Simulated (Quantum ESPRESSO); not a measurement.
# Collinear magnetic orders of CaMn2As2 with Quantum ESPRESSO, part 2 of 2

Aim: find out which collinear order of CaMn2As2 costs least.

Quantum ESPRESSO 7.5; PBE; plane waves with GBRV 1.5 PBE potentials, no spin-orbit coupling.

So far, absolute magnetization (μB): step 2 (run 1, typed as ferro ++) 5.86.

### Step 3. Run 2, typed as antiferro +−

pw.in reads:

```
&CONTROL
  calculation = 'scf'
  prefix = 'pwscf'
  outdir = './tmp'
  pseudo_dir = './pseudo'
  disk_io = 'nowf'
  tprnfor = .true.
  tstress = .true.
/
&SYSTEM
  ibrav = 0
  celldm(1) = 8
  nat = 5
  ntyp = 4
  ecutwfc = 60
  ecutrho = 420
  nbnd = 34
  occupations = 'smearing'
  smearing = 'fd'
  degauss = 0.00073499
  nspin = 2
  starting_magnetization(1) = 0
  starting_magnetization(2) = 0.2333
  starting_magnetization(3) = -0.2333
  starting_magnetization(4) = 0
/
&ELECTRONS
  conv_thr = 1d-08
  electron_maxstep = 150
  mixing_beta = 0.3
/
ATOMIC_SPECIES
Ca     40.0780 ca_pbe_v1.uspp.F.UPF
Mn1    54.9380 mn_pbe_v1.5.uspp.F.UPF
Mn2    54.9380 mn_pbe_v1.5.uspp.F.UPF
As     74.9216 as_pbe_v1.uspp.F.UPF
CELL_PARAMETERS alat
   0.9449428353769    0.0000000000000    0.0000000000000
  -0.4724714177002    0.8183445005569    0.0000000000000
   0.0000000000000    0.0000000000000    1.6524556556542
ATOMIC_POSITIONS crystal
Ca      0.0000000000    0.0000000000    0.0000000000
Mn1     0.3333333300    0.6666666700    0.6158690000
Mn2     0.6666666700    0.3333333300    0.3841310000
As      0.6666666700    0.3333333300    0.7290990000
As      0.3333333300    0.6666666700    0.2709010000
K_POINTS automatic
8 8 4 0 0 0
```

Launch:

```
> OMP_NUM_THREADS=1 mpirun -n 4 pw.x -nk 4 -in pw.in > pw.out
```

Output:

```text
[banner, memory and clock lines left out]
Program PWSCF v.7.5 starts

     Message from routine setup:
     using ibrav=0 with symmetry is DISCOURAGED, use correct ibrav instead

     bravais-lattice index     =            0
     lattice parameter (alat)  =       8.0000  a.u.
     unit-cell volume          =     654.2466 (a.u.)^3
     number of atoms/cell      =            5
     number of atomic types    =            4
     number of electrons       =        50.00
     number of Kohn-Sham states=           34
     kinetic-energy cutoff     =      60.0000  Ry
     charge density cutoff     =     420.0000  Ry
     scf convergence threshold =      1.0E-08
     mixing beta               =       0.3000
     number of iterations used =            8  plain     mixing
     Exchange-correlation= SLA  PW   PBE  PBE
                           (   1   4   3   4   0   0   0)

     celldm(1)=   8.000000  celldm(2)=   0.000000  celldm(3)=   0.000000
     celldm(4)=   0.000000  celldm(5)=   0.000000  celldm(6)=   0.000000

     crystal axes: (cart. coord. in units of alat)
               a(1) = (   0.944943   0.000000   0.000000 )
               a(2) = (  -0.472471   0.818345   0.000000 )
               a(3) = (   0.000000   0.000000   1.652456 )

     reciprocal axes: (cart. coord. in units 2 pi/alat)
               b(1) = (  1.058265  0.610990 -0.000000 )
               b(2) = (  0.000000  1.221979  0.000000 )
               b(3) = (  0.000000 -0.000000  0.605160 )

     PseudoPot. # 1 for Ca read from file:
     ca_pbe_v1.uspp.F.UPF
     Pseudo is Ultrasoft + core correction, Zval = 10.0

     PseudoPot. # 2 for Mn read from file:
     mn_pbe_v1.5.uspp.F.UPF
     Pseudo is Ultrasoft + core correction, Zval = 15.0

     PseudoPot. # 3 for Mn read from file:
     mn_pbe_v1.5.uspp.F.UPF
     Pseudo is Ultrasoft + core correction, Zval = 15.0

     PseudoPot. # 4 for As read from file:
     as_pbe_v1.uspp.F.UPF
     Pseudo is Ultrasoft + core correction, Zval =  5.0

     atomic species   valence    mass     pseudopotential
     Ca               10.00    40.07800     Ca( 1.00)
     Mn1              15.00    54.93800     Mn( 1.00)
     Mn2              15.00    54.93800     Mn( 1.00)
     As                5.00    74.92160     As( 1.00)

     Starting magnetic structure
     atomic species   magnetization
     Ca              0.000
     Mn1             0.233
     Mn2            -0.233
     As              0.000

      6 Sym. Ops. (no inversion) found

   Cartesian axes

     site n.     atom                  positions (alat units)
         1        Ca     tau(   1) = (   0.0000000   0.0000000   0.0000000  )
         2        Mn1    tau(   2) = (  -0.0000000   0.5455630   1.0176962  )
         3        Mn2    tau(   3) = (   0.4724714   0.2727815   0.6347594  )
         4        As     tau(   4) = (   0.4724714   0.2727815   1.2048038  )
         5        As     tau(   5) = (  -0.0000000   0.5455630   0.4476519  )

     number of k points=    35  Fermi-Dirac smearing, width (Ry)=  0.0007
                       cart. coord. in units 2pi/alat
        k(    1) = (   0.0000000   0.0000000   0.0000000), wk =   0.0039062
        k(    2) = (   0.0000000   0.0000000   0.1512900), wk =   0.0078125
        k(    3) = (   0.0000000   0.0000000  -0.3025800), wk =   0.0039062
        k(    4) = (   0.0000000   0.1527474   0.0000000), wk =   0.0234375
        k(    5) = (   0.0000000   0.1527474   0.1512900), wk =   0.0234375
        [... 30 further k-points ...]

     Dense  grid:    95097 G-vectors     FFT dimensions: (  50,  50,  90)

     Smooth grid:    41207 G-vectors     FFT dimensions: (  40,  40,  72)

     Check: negative core charge=   -0.000014
     Generating pointlists ...
     new r_m :   0.2911 (alat units)  2.3289 (a.u.) for type    1
     new r_m :   0.2351 (alat units)  1.8811 (a.u.) for type    2
     new r_m :   0.2351 (alat units)  1.8811 (a.u.) for type    3
     new r_m :   0.2351 (alat units)  1.8811 (a.u.) for type    4

     Initial potential from superposition of free atoms

     starting charge      48.9939, renormalised to      50.0000
     Starting wfcs are   44 randomized atomic wfcs

     Self-consistent Calculation

     iteration #  1     ecut=    60.00 Ry     beta= 0.30
     Davidson diagonalization with overlap
     ethr =  1.00E-02,  avg # of iterations =  2.1

     total energy              =    -577.83579513 Ry
     estimated scf accuracy    <       1.15538826 Ry

     total magnetization       =    -0.00 Bohr mag/cell
     absolute magnetization    =     6.82 Bohr mag/cell

     iteration #  2     ecut=    60.00 Ry     beta= 0.30
     Davidson diagonalization with overlap
     ethr =  2.31E-03,  avg # of iterations =  2.0

     total energy              =    -577.95194108 Ry
     estimated scf accuracy    <       0.68423955 Ry

     total magnetization       =     0.00 Bohr mag/cell
     absolute magnetization    =     6.53 Bohr mag/cell

     [... further iterations left out ...]

     iteration # 15     ecut=    60.00 Ry     beta= 0.30
     Davidson diagonalization with overlap
     ethr =  1.50E-10,  avg # of iterations =  4.4

     total energy              =    -578.08915117 Ry
     estimated scf accuracy    <       0.00000004 Ry

     total magnetization       =     0.00 Bohr mag/cell
     absolute magnetization    =     7.40 Bohr mag/cell

     iteration # 16     ecut=    60.00 Ry     beta= 0.30
     Davidson diagonalization with overlap
     ethr =  8.07E-11,  avg # of iterations =  2.1

     Magnetic moment per site  (integrated on atomic sphere of radius R)
     atom   1 (R=0.291)  charge=  8.3936  magn=  0.0000
     atom   2 (R=0.235)  charge= 13.0785  magn=  3.2054
     atom   3 (R=0.235)  charge= 13.0785  magn= -3.2052
     atom   4 (R=0.235)  charge=  2.7111  magn= -0.0140
     atom   5 (R=0.235)  charge=  2.7111  magn=  0.0140

     End of self-consistent calculation

     [... lines left out ...]
     the Fermi energy is    10.1630 ev

!    total energy              =    -578.08915118 Ry
     estimated scf accuracy    <          9.4E-09 Ry
     smearing contrib. (-TS)   =      -0.00012261 Ry
     internal energy E=F+TS    =    -578.08902858 Ry

     The total energy is F=E-TS. E is the sum of the following terms:
     one-electron contribution =    -352.43504313 Ry
     hartree contribution      =     193.06977973 Ry
     xc contribution           =    -128.64927548 Ry
     ewald contribution        =    -290.07448969 Ry

     total magnetization       =     0.00 Bohr mag/cell
     absolute magnetization    =     7.40 Bohr mag/cell

     convergence has been achieved in  16 iterations

     Forces acting on atoms (cartesian axes, Ry/au):

     atom    1 type  1   force =     0.00000000    0.00000000   -0.00000601
     atom    2 type  2   force =     0.00000000    0.00000000   -0.00960632
     atom    3 type  3   force =     0.00000000    0.00000000    0.00959949
     atom    4 type  4   force =     0.00000000    0.00000000    0.01621862
     atom    5 type  4   force =     0.00000000    0.00000000   -0.01620578

     Total force =     0.026648     Total SCF correction =     0.000603

     Computing stress (Cartesian axis) and pressure

          total   stress  (Ry/bohr**3)                   (kbar)     P=       48.68
   0.00042864   0.00000000   0.00000000           63.06        0.00        0.00
   0.00000000   0.00042864  -0.00000000            0.00       63.06       -0.00
   0.00000000  -0.00000000   0.00013548            0.00       -0.00       19.93
```

Wall time 89 s (4 MPI ranks of Intel Xeon Platinum 8488C (Sapphire Rapids), shared host); peak memory 0.98 GiB.

Spin moment in the atom's sphere by atom:

```
atom  spin moment in the atom's sphere (μB)
 Ca1                                   0.00
 Mn2                                   3.21
 Mn3                                  -3.21
 As4                                  -0.01
 As5                                   0.01
```

Numbers from this step:

```
smearing term TS       : 0.001668 eV
pressure               : 4.868 GPa
magnetization          : 0 μB
absolute magnetization : 7.401 μB
final state            : antiferromagnetic
```

### Step 4. Start 3: no spin polarisation

Changes to pw.in since step 3:

```diff
@@ -13,3 +13,3 @@
   nat = 5
-  ntyp = 4
+  ntyp = 3
   ecutwfc = 60
@@ -20,7 +20,2 @@
   degauss = 0.00073499
-  nspin = 2
-  starting_magnetization(1) = 0
-  starting_magnetization(2) = 0.2333
-  starting_magnetization(3) = -0.2333
-  starting_magnetization(4) = 0
 /
@@ -33,4 +28,3 @@
 Ca     40.0780 ca_pbe_v1.uspp.F.UPF
-Mn1    54.9380 mn_pbe_v1.5.uspp.F.UPF
-Mn2    54.9380 mn_pbe_v1.5.uspp.F.UPF
+Mn     54.9380 mn_pbe_v1.5.uspp.F.UPF
 As     74.9216 as_pbe_v1.uspp.F.UPF
@@ -42,4 +36,4 @@
 Ca      0.0000000000    0.0000000000    0.0000000000
-Mn1     0.3333333300    0.6666666700    0.6158690000
-Mn2     0.6666666700    0.3333333300    0.3841310000
+Mn      0.3333333300    0.6666666700    0.6158690000
+Mn      0.6666666700    0.3333333300    0.3841310000
 As      0.6666666700    0.3333333300    0.7290990000
```

Output:

```text
     [... lines left out ...]
Program PWSCF v.7.5 starts
     [... lines left out ...]
     number of atoms/cell      =            5
     [... lines left out ...]
     number of electrons       =        50.00
     number of Kohn-Sham states=           34
     kinetic-energy cutoff     =      60.0000  Ry
     charge density cutoff     =     420.0000  Ry
     scf convergence threshold =      1.0E-08
     [... lines left out ...]
     12 Sym. Ops., with inversion, found
     [... lines left out ...]
     number of k points=    35  Fermi-Dirac smearing, width (Ry)=  0.0007
     [... lines left out ...]
     iteration # 12     ecut=    60.00 Ry     beta= 0.30
     [... lines left out ...]
     the Fermi energy is     9.7036 ev
!    total energy              =    -577.98459907 Ry
     estimated scf accuracy    <          5.1E-09 Ry
     smearing contrib. (-TS)   =      -0.00036814 Ry
     [... lines left out ...]
     convergence has been achieved in  12 iterations
     [... lines left out ...]
     Total force =     0.069214     Total SCF correction =     0.000079
     [... lines left out ...]
          total   stress  (Ry/bohr**3)                   (kbar)     P=      -69.85
     [... lines left out ...]
```

The job ended after 41 s (4 MPI ranks; peak memory 0.77 GiB).

This step gave:

| Quantity | Value |
| --- | --- |
| smearing term TS | 0.005009 eV |
| pressure | -6.985 GPa |
| final state | non-magnetic (no spin polarisation) |

### Step 5. The states side by side

An order is kept where moments of 0.15 μB or more survive with the typed signs; meshes match where a doubled cell samples the same k points as the first cell.

Orders:

```csv
start,final state,typed order kept,energy over the lowest (meV a seeded atom),largest site moment (μB),net moment (μB a cell of the first run),mesh matched,CPU time (s)
ferro ++,ferromagnetic,yes,215.2,2.531,5.211,yes,408.6
antiferro +-,antiferromagnetic,yes,0,3.205,0,yes,356.2
no spin polarisation,non-magnetic,-,711.3,0,0,yes,161.5
```

### Step 6. Outcome

| Item | Value |
| --- | --- |
| lowest state found | antiferromagnetic (from antiferro +-) |
| largest site moment | 3.21 μB |
| next state with moments | ferromagnetic, 215 meV a seeded atom higher |
| state without moments | 711 meV a seeded atom higher |

What this shows: This is the lowest of 3 collinear or spinless starts, no proof of the ground state.

[Logs and program files are shortened in this print: banners, set-up blocks, solver, clock and traceback lines can be left out without a mark of their own.]

[Logs are printed without paths, hosts, clocks, repeated set-up lines and the standing remarks that a program may print on its own settings, such as how far it seeks lower states.]

[Hosts, paths, dates, database ids (printed as entryN), source tags and the programs' standing remarks are cut or masked in the printed files.]

[Where a cell is said to come from a database of computed structures, the database is the Materials Project.]
